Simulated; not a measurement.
**The substitutional impurity Cl_N in GaN (F-43m) at charge 0**

One charge state (0) of a substitutional impurity in GaN (F-43m), run in a cell of 54 host atoms with 1 N taken out and 1 Cl put in.

Program: an electronic-structure code. Level of theory: plane-wave PAW DFT, r2SCAN; relaxation and single points of a defect supercell. Results are calculated unless marked as measured.

## Step 1: The starting structure

The cell holds 54 atoms: 27 Ga, 26 N and 1 Cl. Its edges and angles: a = 9.542 Å, b = 9.542 Å, c = 9.542 Å, α = 60.0°, β = 60.0°, γ = 60.0°. It derives from GaN (space group F-43m). Nearest the centre at fractional (0.417, 0.417, 0.417): Cl28 at 0.00 Å, Ga45 at 1.95 Å, Ga33 at 1.95 Å, Ga29 at 1.95 Å, Ga27 at 1.95 Å, N46 at 3.18 Å, N34 at 3.18 Å, N44 at 3.18 Å.

Structure file:

```xyz
54
Lattice="0.0000 6.7473 6.7473 6.7473 0.0000 6.7473 6.7473 6.7473 0.0000" Properties=species:S:1:pos:R:3 pbc="T T T"
Ga    0.0000    0.0000    0.0000
N     1.1245    1.1245    1.1245
Ga    2.2491    2.2491    0.0000
N     3.3736    3.3736    1.1245
Ga    4.4982    4.4982    0.0000
N     5.6227    5.6227    1.1245
Ga    2.2491    0.0000    2.2491
N     3.3736    1.1245    3.3736
Ga    4.4982    2.2491    2.2491
N     5.6227    3.3736    3.3736
Ga    6.7473    4.4982    2.2491
N     7.8718    5.6227    3.3736
Ga    4.4982    0.0000    4.4982
N     5.6227    1.1245    5.6227
Ga    6.7473    2.2491    4.4982
N     7.8718    3.3736    5.6227
Ga    8.9964    4.4982    4.4982
N    10.1209    5.6227    5.6227
Ga    0.0000    2.2491    2.2491
N     1.1245    3.3736    3.3736
Ga    2.2491    4.4982    2.2491
N     3.3736    5.6227    3.3736
Ga    4.4982    6.7473    2.2491
N     5.6227    7.8718    3.3736
Ga    2.2491    2.2491    4.4982
N     3.3736    3.3736    5.6227
Ga    4.4982    4.4982    4.4982
Cl    5.6227    5.6227    5.6227
Ga    6.7473    6.7473    4.4982
N     7.8718    7.8718    5.6227
Ga    4.4982    2.2491    6.7473
N     5.6227    3.3736    7.8718
Ga    6.7473    4.4982    6.7473
N     7.8718    5.6227    7.8718
Ga    8.9964    6.7473    6.7473
N    10.1209    7.8718    7.8718
Ga    0.0000    4.4982    4.4982
N     1.1245    5.6227    5.6227
Ga    2.2491    6.7473    4.4982
N     3.3736    7.8718    5.6227
Ga    4.4982    8.9964    4.4982
N     5.6227   10.1209    5.6227
Ga    2.2491    4.4982    6.7473
N     3.3736    5.6227    7.8718
Ga    4.4982    6.7473    6.7473
N     5.6227    7.8718    7.8718
Ga    6.7473    8.9964    6.7473
N     7.8718   10.1209    7.8718
Ga    4.4982    4.4982    8.9964
N     5.6227    5.6227   10.1209
Ga    6.7473    6.7473    8.9964
N     7.8718    7.8718   10.1209
Ga    8.9964    8.9964    8.9964
N    10.1209   10.1209   10.1209
```

Known beforehand: the electronic dielectric constant, 6.00, and the static one, 10.56, computed on the host (DFPT, PBEsol, on the r2SCAN cell), and a cell off the functional's own equilibrium shifts the ionic part.

The cell's shortest repeat is 9.5 Å.

The total moment is held at 2 μB.

## Step 2: Relaxing the atoms, r2SCAN

Random displacements of about 0.05 Å break the site symmetry at the start, so that the relaxation can reach a distorted minimum if there is one. Forces are taken on a 2×2×2 shifted mesh. The moment is locked at 2 μB to get this spin state; other moments, where tried, are runs of their own.

q0_M2.relax/input.yaml reads:

```yaml
crystal:
  lattice:
    - [0.0, 6.74729083, 6.74729083]
    - [6.74729083, 0.0, 6.74729083]
    - [6.74729083, 6.74729083, 0.0]
  atoms:
    - { symbol: Ga, position: [0.0, 0.0, 0.0] }
    - { symbol: "N", position: [0.08333333, 0.08333333, 0.08333333] }
    - { symbol: Ga, position: [0.0, 0.0, 0.33333333] }
    - { symbol: "N", position: [0.08333333, 0.08333333, 0.41666667] }
    - { symbol: Ga, position: [0.0, 0.0, 0.66666667] }
    - { symbol: "N", position: [0.08333333, 0.08333333, 0.75] }
    - { symbol: Ga, position: [0.0, 0.33333333, 0.0] }
    - { symbol: "N", position: [0.08333333, 0.41666667, 0.08333333] }
    - { symbol: Ga, position: [0.0, 0.33333333, 0.33333333] }
    - { symbol: "N", position: [0.08333333, 0.41666667, 0.41666667] }
    - { symbol: Ga, position: [0.0, 0.33333333, 0.66666667] }
    - { symbol: "N", position: [0.08333333, 0.41666667, 0.75] }
    - { symbol: Ga, position: [0.0, 0.66666667, 0.0] }
    - { symbol: "N", position: [0.08333333, 0.75, 0.08333333] }
    - { symbol: Ga, position: [0.0, 0.66666667, 0.33333333] }
    - { symbol: "N", position: [0.08333333, 0.75, 0.41666667] }
    - { symbol: Ga, position: [0.0, 0.66666667, 0.66666667] }
    - { symbol: "N", position: [0.08333333, 0.75, 0.75] }
    - { symbol: Ga, position: [0.33333333, 0.0, 0.0] }
    - { symbol: "N", position: [0.41666667, 0.08333333, 0.08333333] }
    - { symbol: Ga, position: [0.33333333, 0.0, 0.33333333] }
    - { symbol: "N", position: [0.41666667, 0.08333333, 0.41666667] }
    - { symbol: Ga, position: [0.33333333, 0.0, 0.66666667] }
    - { symbol: "N", position: [0.41666667, 0.08333333, 0.75] }
    - { symbol: Ga, position: [0.33333333, 0.33333333, 0.0] }
    - { symbol: "N", position: [0.41666667, 0.41666667, 0.08333333] }
    - { symbol: Ga, position: [0.33333333, 0.33333333, 0.33333333] }
    - { symbol: Cl, position: [0.41666667, 0.41666667, 0.41666667] }
    - { symbol: Ga, position: [0.33333333, 0.33333333, 0.66666667] }
    - { symbol: "N", position: [0.41666667, 0.41666667, 0.75] }
    - { symbol: Ga, position: [0.33333333, 0.66666667, 0.0] }
    - { symbol: "N", position: [0.41666667, 0.75, 0.08333333] }
    - { symbol: Ga, position: [0.33333333, 0.66666667, 0.33333333] }
    - { symbol: "N", position: [0.41666667, 0.75, 0.41666667] }
    - { symbol: Ga, position: [0.33333333, 0.66666667, 0.66666667] }
    - { symbol: "N", position: [0.41666667, 0.75, 0.75] }
    - { symbol: Ga, position: [0.66666667, 0.0, 0.0] }
    - { symbol: "N", position: [0.75, 0.08333333, 0.08333333] }
    - { symbol: Ga, position: [0.66666667, 0.0, 0.33333333] }
    - { symbol: "N", position: [0.75, 0.08333333, 0.41666667] }
    - { symbol: Ga, position: [0.66666667, 0.0, 0.66666667] }
    - { symbol: "N", position: [0.75, 0.08333333, 0.75] }
    - { symbol: Ga, position: [0.66666667, 0.33333333, 0.0] }
    - { symbol: "N", position: [0.75, 0.41666667, 0.08333333] }
    - { symbol: Ga, position: [0.66666667, 0.33333333, 0.33333333] }
    - { symbol: "N", position: [0.75, 0.41666667, 0.41666667] }
    - { symbol: Ga, position: [0.66666667, 0.33333333, 0.66666667] }
    - { symbol: "N", position: [0.75, 0.41666667, 0.75] }
    - { symbol: Ga, position: [0.66666667, 0.66666667, 0.0] }
    - { symbol: "N", position: [0.75, 0.75, 0.08333333] }
    - { symbol: Ga, position: [0.66666667, 0.66666667, 0.33333333] }
    - { symbol: "N", position: [0.75, 0.75, 0.41666667] }
    - { symbol: Ga, position: [0.66666667, 0.66666667, 0.66666667] }
    - { symbol: "N", position: [0.75, 0.75, 0.75] }
  host:
    repeats: [3, 3, 3]
    atoms:
      - { symbol: Ga, position: [0.0, 0.0, 0.0] }
      - { symbol: "N", position: [0.25, 0.25, 0.25] }
basis:
  ecutwfc: 500
  xc_grid: 2
hamiltonian:
  xc: r2scan
  pseudopotentials: { kind: paw, paw: { folder: soft_1 } }
kpoints:
  mp_grid: { grid: [2, 2, 2], shift: [0.5, 0.5, 0.5] }
magnetization:
  spin_polarized: true
  initial_magnetization: 2
  spin_locking: { lock_magnetization: hard }
scf:
  occupations: { method: fixed }
  max_iter: 100
output:
  forces: true
  charged_corrections:
    epsilon: 6.0
    static_epsilon: 10.56
    defect_position: [0.416667, 0.416667, 0.416667]
relax:
  f_tol: 0.02
  max_steps: 80
  random_displacement: { amplitude: 0.05, seed: 5435 }
checkpoint:
  write: "../q0_M2.relax.run"
  compress: false
  write_wavefunctions: true
  write_every: 100000
```

Command:

```bash
> dft run input.yaml --threads 4 --pin off --max-ram 15073MiB --backend cpu --events-out ev --progress --plain --runs-dir out
```

Numbers of over 12 decimals in the logs are rounded to 6 here.

What it wrote:

```text
[... repeated set-up lines and file paths are left out, and long positions are rounded to six places ...]
Warning: This run holds its total moment fixed (magnetization.spin_locking.lock_magnetization: hard) and mixes its density by anderson or broyden (scf.mixing.algorithm, typed or taken by auto). [...]
Engine: dft, x86_64-unknown-linux-gnu
Pseudopotentials: kind: paw
Pseudopotential: Ga, paw, valence charge 13, recommended cutoff 500 eV (meta_gga), soft_1/Ga.paw
Pseudopotential: N, paw, valence charge 5, recommended cutoff 500 eV (meta_gga), soft_1/N.paw
Pseudopotential: Cl, paw, valence charge 7, recommended cutoff 500 eV (meta_gga), soft_1/Cl.paw
Functional definition: r2SCAN
  parameter k0 = 0.174
  parameter k1 = 0.065
  parameter a1 = 4.9479
  exchange = r2scan_x(k0 = k0, k1 = k1, a1 = a1)
  correlation = r2scan_c
Crystal: 54 atoms, lattice volume = 614.353 Å³
Basis set: ecut = 500 eV, 15593 PW (Γ), exchange–correlation on 144×144×144 points (8 copies of the dense FFT grid, shifted against one another)
Bands: 299, of which v1, the nominal top of the filled ones, is band 244 counted from 1 (243 counted from 0)
Symmetry: 1 space group operations
k-points: 4 of 8 (time reversal used)
Non-local potential: Ga, projectors of the file, l = 0: 2, l = 1: 2, l = 2: 3, l = 3: 1
Non-local potential: N, projectors of the file, l = 0: 2, l = 1: 2, l = 2: 1
Non-local potential: Cl, projectors of the file, l = 0: 2, l = 1: 2, l = 2: 1
PAW form: soft (Blöchl's): semilocal exchange-correlation on the pseudo side does not see the compensation charge
PAW frozen core: Ga, regenerated for the run's functional (the file was generated under x = pbe(κ = 0.804, μ = 0.219515), c = pbe(β = 0.066725))
PAW frozen core: N, regenerated for the run's functional (the file was generated under x = pbe(κ = 0.804, μ = 0.219515), c = pbe(β = 0.066725))
PAW frozen core: Cl, regenerated for the run's functional (the file was generated under x = pbe(κ = 0.804, μ = 0.219515), c = pbe(β = 0.066725))
PAW one-centre angular grid: Ga, 590 points (default); XC on 160 Gauss nodes
PAW one-centre angular grid: N, 302 points (default); XC on 160 Gauss nodes
PAW one-centre angular grid: Cl, 302 points (default); XC on 160 Gauss nodes
Initial density: superposition of atomic densities (chi_scale 0.1, normalization cell, long waves kept (reshape's long-wave potential 0.11 eV rms))
Starting moments: Σ|m| = 2 μB on 54 of 54 sites
Initial wavefunctions: pseudopotential atomic-orbital guess
Functional: x = r2scan, c = r2scan; τ floored in thin density (d = 2e-4 eV/Å³)
SCF iter   1: F=—  HF=-113465.580192 eV  |F-HF|=—  |Δ(HF+E_count)|=         —  Δρ=6.14e-2 (↑5.71e-2 ↓6.14e-2)  dr2=8.62e1  dr2_τ=2.03e0  dr2_m=1.03e-1  M=2.000 μB ∫|m|=2.074 μB  β_m=1.20  ethr=3.10e-3  ⟨swp⟩=4.2  Hψ=6406  notcnv=0  defer=400
preconditioner: auto → Resta (q_TF=auto, 2.626 Å⁻¹)  ε∞=4.4  [insulator: Δε(μ)=0.086 eV  Ē_g=17.976 eV  n_scr=168 (ndim 8)  ℏωp=33.1 eV  f_vac=0.000  ε∞_Penn≈4.4]
spin=Collinear: Resta preconditioning applied to the charge; magnetization (m = ρ↑ − ρ↓) channel mixes plain (no charge-response kernel on spin).
SCF iter   2: F=—  HF=-113451.154313 eV  |F-HF|=—  |Δ(HF+E_count)|=    1.44e1  Δρ=3.74e-2 (↑3.74e-2 ↓3.64e-2)  dr2=2.96e1  dr2_τ=1.19e-1  dr2_m=1.30e-2  M=2.000 μB ∫|m|=2.051 μB  β_m=1.20  ethr=3.10e-3  ⟨swp⟩=3.0  Hψ=4162  notcnv=0  defer=395  κ⁻¹=1.0e0(r=1)
SCF iter   3: F=—  HF=-113447.819458 eV  |F-HF|=—  |Δ(HF+E_count)|=    3.33e0  Δρ=1.79e-2 (↑1.63e-2 ↓1.79e-2)  dr2=4.09e0  dr2_τ=2.60e-2  dr2_m=1.49e-2  M=2.000 μB ∫|m|=2.048 μB  β_m=1.20  ethr=3.10e-3  ⟨swp⟩=3.8  Hψ=5027  notcnv=0  defer=418  κ⁻¹=7.8e-2(r=2)
SCF iter   4: F=—  HF=-113447.665108 eV  |F-HF|=—  |Δ(HF+E_count)|=   1.54e-1  Δρ=1.06e-2 (↑1.06e-2 ↓9.90e-3)  dr2=1.48e0  dr2_τ=1.32e-2  dr2_m=3.95e-3  M=2.000 μB ∫|m|=2.052 μB  β_m=1.20  ethr=8.37e-4  ⟨swp⟩=3.4  Hψ=3021  notcnv=0  defer=421  κ⁻¹=9.8e-3(r=3)
SCF iter   5: F=—  HF=-113447.570520 eV  |F-HF|=—  |Δ(HF+E_count)|=   9.46e-2  Δρ=3.43e-3 (↑2.96e-3 ↓3.43e-3)  dr2=2.55e-1  dr2_τ=1.79e-3  dr2_m=4.66e-3  M=2.000 μB ∫|m|=2.053 μB  β_m=1.20  ethr=3.04e-4  ⟨swp⟩=3.4  Hψ=4463  notcnv=0  defer=424  κ⁻¹=3.1e-3(r=4)
SCF iter   6: F=—  HF=-113447.593328 eV  |F-HF|=—  |Δ(HF+E_count)|=   2.28e-2  Δρ=1.81e-3 (↑1.58e-3 ↓1.81e-3)  dr2=3.90e-2  dr2_τ=2.26e-4  dr2_m=7.14e-4  M=2.000 μB ∫|m|=2.056 μB  β_m=1.20  ethr=5.22e-5  ⟨swp⟩=3.8  Hψ=3978  notcnv=0  defer=424  κ⁻¹=8.6e-4(r=5)
SCF iter   7: F=—  HF=-113447.611226 eV  |F-HF|=—  |Δ(HF+E_count)|=   1.79e-2  Δρ=1.29e-3 (↑1.29e-3 ↓1.18e-3)  dr2=1.61e-2  dr2_τ=9.40e-5  dr2_m=1.31e-4  M=2.000 μB ∫|m|=2.054 μB  β_m=1.20  ethr=7.98e-6  ⟨swp⟩=3.4  Hψ=4058  notcnv=0  defer=424  κ⁻¹=1.2e-4(r=6)
SCF iter   8: F=—  HF=-113447.621427 eV  |F-HF|=—  |Δ(HF+E_count)|=   1.02e-2  Δρ=5.59e-4 (↑5.59e-4 ↓5.58e-4)  dr2=5.27e-3  dr2_τ=2.39e-5  dr2_m=2.73e-5  M=2.000 μB ∫|m|=2.054 μB  β_m=1.20  ethr=3.29e-6  ⟨swp⟩=3.2  Hψ=4214  notcnv=0  defer=424  κ⁻¹=3.1e-5(r=7)
SCF iter   9: F=—  HF=-113447.622249 eV  |F-HF|=—  |Δ(HF+E_count)|=   8.22e-4  Δρ=2.25e-4 (↑2.15e-4 ↓2.25e-4)  dr2=7.87e-4  dr2_τ=4.74e-6  dr2_m=2.09e-5  M=2.000 μB ∫|m|=2.054 μB  β_m=1.20  ethr=1.08e-6  ⟨swp⟩=3.1  Hψ=4170  notcnv=0  defer=424  κ⁻¹=1.6e-5(r=8)
[...]
relax step   5: F+E_penalty+E_count = -113455.05138021 eV  Δ(F+E_penalty+E_count) = -7.449e-2 eV  max|allowed force component| = 2.186e-1 eV/Å  Δτ_max = 0.0345 Å  (8 SCF iters, dr2 threshold 1.18e-5 eV, accepted)
relax step   6: F+E_penalty+E_count = -113455.06694330 eV  Δ(F+E_penalty+E_count) = -1.556e-2 eV  max|allowed force component| = 2.081e-1 eV/Å  Δτ_max = 0.0389 Å  (8 SCF iters, dr2 threshold 1.21e-5 eV, accepted)
relax step   7: F+E_penalty+E_count = -113454.97400314 eV  Δ(F+E_penalty+E_count) = +9.294e-2 eV  max|allowed force component| = 6.772e-1 eV/Å  Δτ_max = 0.0925 Å  (9 SCF iters, dr2 threshold 1.09e-5 eV, rejected (line search))
relax step   8: F+E_penalty+E_count = -113455.07596154 eV  Δ(F+E_penalty+E_count) = -9.018e-3 eV  max|allowed force component| = 2.724e-2 eV/Å  Δτ_max = 0.0362 Å  (11 SCF iters, accepted)
[...]
relax step   9: F+E_penalty+E_count = -113455.07632557 eV  Δ(F+E_penalty+E_count) = -3.640e-4 eV  max|allowed force component| = 8.742e-3 eV/Å  Δτ_max = 0.0063 Å  (8 SCF iters, accepted)
NSCF: frozen V_eff on 4 k-points
the band table was solved once a step of the walk had ended and its energy, with any forces and stress, was formed, with the checks that follow a solve (9445 applications of the Hamiltonian). They found nothing against the state; [...]
iter 1 solved again at ethr=4.90e-12 eV; its pass at ethr=3.10e-3 eV (dr2=2.39e-8 eV) is discarded
SCF iter   1: F=—  HF=-113455.076326 eV  |F-HF|=—  |Δ(HF+E_count)|=         —  Δρ=1.09e-6 (↑9.38e-7 ↓1.09e-6)  dr2=2.40e-8  dr2_τ=7.79e-11  dr2_m=3.63e-10  M=2.000 μB ∫|m|=2.094 μB  β_m=1.20  ethr=4.90e-12  ⟨swp⟩=1.0  Hψ=6640  notcnv=0
SCF iter   2: F=-113455.076326 eV  HF=-113455.076326 eV  |F-HF|=2.65e-8  |Δ(HF+E_count)|=   2.76e-8  Δρ=6.93e-7 (↑6.62e-7 ↓6.93e-7)  dr2=1.21e-8  dr2_τ=3.16e-11  dr2_m=2.71e-11  M=2.000 μB ∫|m|=2.094 μB  ethr=4.90e-12  ⟨swp⟩=3.0  Hψ=4763  notcnv=0
SCF 10 converged in 2 iterations: F = -113455.076326 eV  dr2 = 1.21e-8
NSCF: frozen V_eff on 4 k-points
the band table was solved once a step of the walk had ended and its energy, with any forces and stress, was formed, with the checks that follow a solve (7193 applications of the Hamiltonian). They found nothing against the state; [...]
SCF converged after 2 iterations
Stability not checked: this state was not tested for a lower state beside it, because the mixer in use, unlike msr1, does not test its closes by its own steps (another_mixer; see scf.mixing.algorithm and scf.lower_state_search)
Magnetization: 2.0000 μB (245.0000 up, 243.0000 down)
Absolute magnetization: 2.0831 μB (∫|ρ↑−ρ↓|, with the PAW one-centre terms)
Spin contamination: 0.0041 ħ² per cell (⟨S²⟩ above its minimum at these occupations)
Per-site moments (μB) at R_I (Å): [(0.00400211, 0.795120), (0.057161, 0.795120), (0.00440212, 0.795221), [... 51 left out ...]
Free energy (F): -113455.076326 eV
Harris-Foulkes:  -113455.076326 eV  (|F-HF|=2.65e-8)
Internal energy: -113455.076326 eV  (E = F + TS)
E sigma→0 (E₀):  -113455.076326 eV
Fermi energy:    12.903640 (↑ 13.370630, ↓ 9.547840) eV
--- Per-component energies (eV) ---
  E_band       = -324.164485
  E_kinetic    = 6543.373230
  E_local      = -38441.080694  (includes V_loc(G=0)·N_el)
  E_nonlocal   = -1436.444633
  E_hartree    = 24407.819455
  E_xc         = -3183.452381
  E_vxc        = -3840.276911  (∫ρ·V_xc dr)
  E_paw        = -58348.381910  (= ΣΔE_a)
  E_vpaw       = -12174.035504  (= ΣTr[D̂ρ^β])
  E_aug_tail   = 0.000607  (compensation charges beyond the density's cutoff)
  E_vtau       = 208.660891  (kinetic-family band-sum trace: ∫τ·v_τ [+ j·A + Jᵃ·Aᵃ] dr)
  E_ewald      = -42978.372144
  E_core_change = -18.537856  (= ΣΔE_core)
  E_smearing   = -0.000000  (= −TS)
  E_closure    = 0.000000  (closes the sum)
  Σ components = -113455.076326   (vs F -113455.076326, Δ=0.00e0)
--- Forces (eV/Å), atoms counted from 1 ---
  atom   1  Ga     0.00153744    -0.00027208     0.00323966
  atom   2  N      0.00083982    -0.00085255     0.00276345
  [... 24 atoms left out ...]
  atom  27  Ga     0.00183710     0.00314517    -0.00335790
  atom  28  Cl    -0.00835747     0.00207541     0.00240745
  atom  29  Ga     0.00020279     0.00040875     0.00098485
  atom  30  N     -0.00171544    -0.00196599    -0.00392750
  [... 2 atoms left out ...]
  atom  33  Ga     0.00653994    -0.00053305     0.00276303
  atom  34  N     -0.00218241     0.00400069    -0.00196041
  [... 5 atoms left out ...]
  atom  40  N     -0.00057899    -0.00040742     0.00239299
  [... 3 atoms left out ...]
  atom  44  N     -0.00449698     0.00509770     0.00339602
  atom  45  Ga     0.00875726    -0.00049602    -0.00782584
  atom  46  N     -0.00138040    -0.00055599    -0.00041118
  [... 8 atoms left out ...]
  max |Σ_I F_I| component: 3.11e-3 eV/Å
--- Band table (eV; the first three rows and the last of 8) ---
  k-point 0 ↑: bands = ["-8.3808", "-7.1438", "-6.7569", "-6.6487", [... 291 left out ...] "19.1989", "19.8202", "19.8449", "19.9999"]
  k-point 1 ↑: bands = ["-8.3750", "-6.9978", "-6.8333", "-6.7314", [... 291 left out ...] "19.1498", "19.4533", "19.4977", "19.5300"]
  [... further k-points left out ...]
--- Relaxed structure (9 steps of the walk, 8 accepted, 0 SCFs on fresh bases) ---
  F+E_penalty+E_count = -113455.07632557 eV   max|allowed force component| = 8.742e-3 eV/Å
  atoms:
    - { symbol: Ga, position: [-0.000559, -0.000453, -0.000551] }
    - { symbol: N, position: [0.079742, 0.079803, 0.086255] }
    [... 24 atoms left out ...]
    - { symbol: Ga, position: [0.318268, 0.318384, 0.315513] }
    - { symbol: Cl, position: [0.414299, 0.414340, 0.424522] }
    - { symbol: Ga, position: [0.307469, 0.307587, 0.743984] }
    - { symbol: N, position: [0.422221, 0.422346, 0.747177] }
    [... 2 atoms left out ...]
    - { symbol: Ga, position: [0.317798, 0.715766, 0.315101] }
    - { symbol: N, position: [0.418321, 0.751164, 0.417195] }
    [... 5 atoms left out ...]
    - { symbol: N, position: [0.751038, 0.079898, 0.417249] }
    [... 3 atoms left out ...]
    - { symbol: N, position: [0.752892, 0.418069, 0.077755] }
    - { symbol: Ga, position: [0.716098, 0.317764, 0.314946] }
    - { symbol: N, position: [0.751030, 0.418489, 0.417230] }
    [... 8 atoms left out ...]
```

The job ended after 24 min (4 threads of Intel Xeon Platinum 8259CL at 2.50GHz (Skylake/Cascade Lake), shared host; peak memory 6.2 GiB).

Relaxation path:

| step | energy less that of the first step (eV) | largest force component (eV/Å) |
| --- | --- | --- |
| 1 | 0.0000 | 6.8963 |
| 2 | -5.0324 | 2.9013 |
| 3 | -7.0863 | 0.6831 |
| 4 | -7.3543 | 0.4347 |
| 5 | -7.4288 | 0.2186 |
| 6 | -7.4444 | 0.2081 |
| 7 | -7.3514 | 0.6772 |
| 8 | -7.4534 | 0.0272 |
| 9 | -7.4537 | 0.0087 |

Relaxation step 7 was tried and not accepted.

The atoms that moved most (Å, from the sites as typed, ahead of the random displacement):

```csv
atom,dx,dy,dz,length
Ga29,0.348,0.348,-0.349,0.604
Ga45,-0.229,0.210,0.228,0.385
Ga33,0.209,-0.227,0.226,0.382
Ga27,-0.221,-0.221,-0.203,0.373
N30,0.020,0.019,0.075,0.080
N12,0.021,-0.074,-0.020,0.079
N24,-0.074,0.021,-0.020,0.079
Cl28,0.038,0.038,-0.033,0.063
```

The largest force component ends at 0.0087 eV/Å, within the tolerance of 0.02 eV/Å. The energy fell by 7.45 eV, counted from the randomly displaced start.

Neighbours of Cl28 at the end:

```
atom  distance (Å)
Ga27         2.346
Ga33         2.350
Ga45         2.353
Ga29         2.489
 N30         3.157
 N24         3.162
 N12         3.162
 N46         3.199
 N34         3.199
 N40         3.203
 N16         3.203
 N22         3.205
 N10         3.205
```

[end of part 1 of 2]

[Logs are printed without paths, hosts, clocks, repeated set-up lines and the standing remarks that a program may print on its own settings, such as how far it seeks lower states.]

[Hosts, paths, dates, database ids (printed as entryN), source tags and the programs' standing remarks are cut or masked in the printed files.]

[A defect's name tells the site on which it was built; relaxed atoms can leave that site.]

[For some hosts the program warned that the k-mesh of the response run may be too coarse for force constants and the static dielectric constant; such warnings are not shown here.]
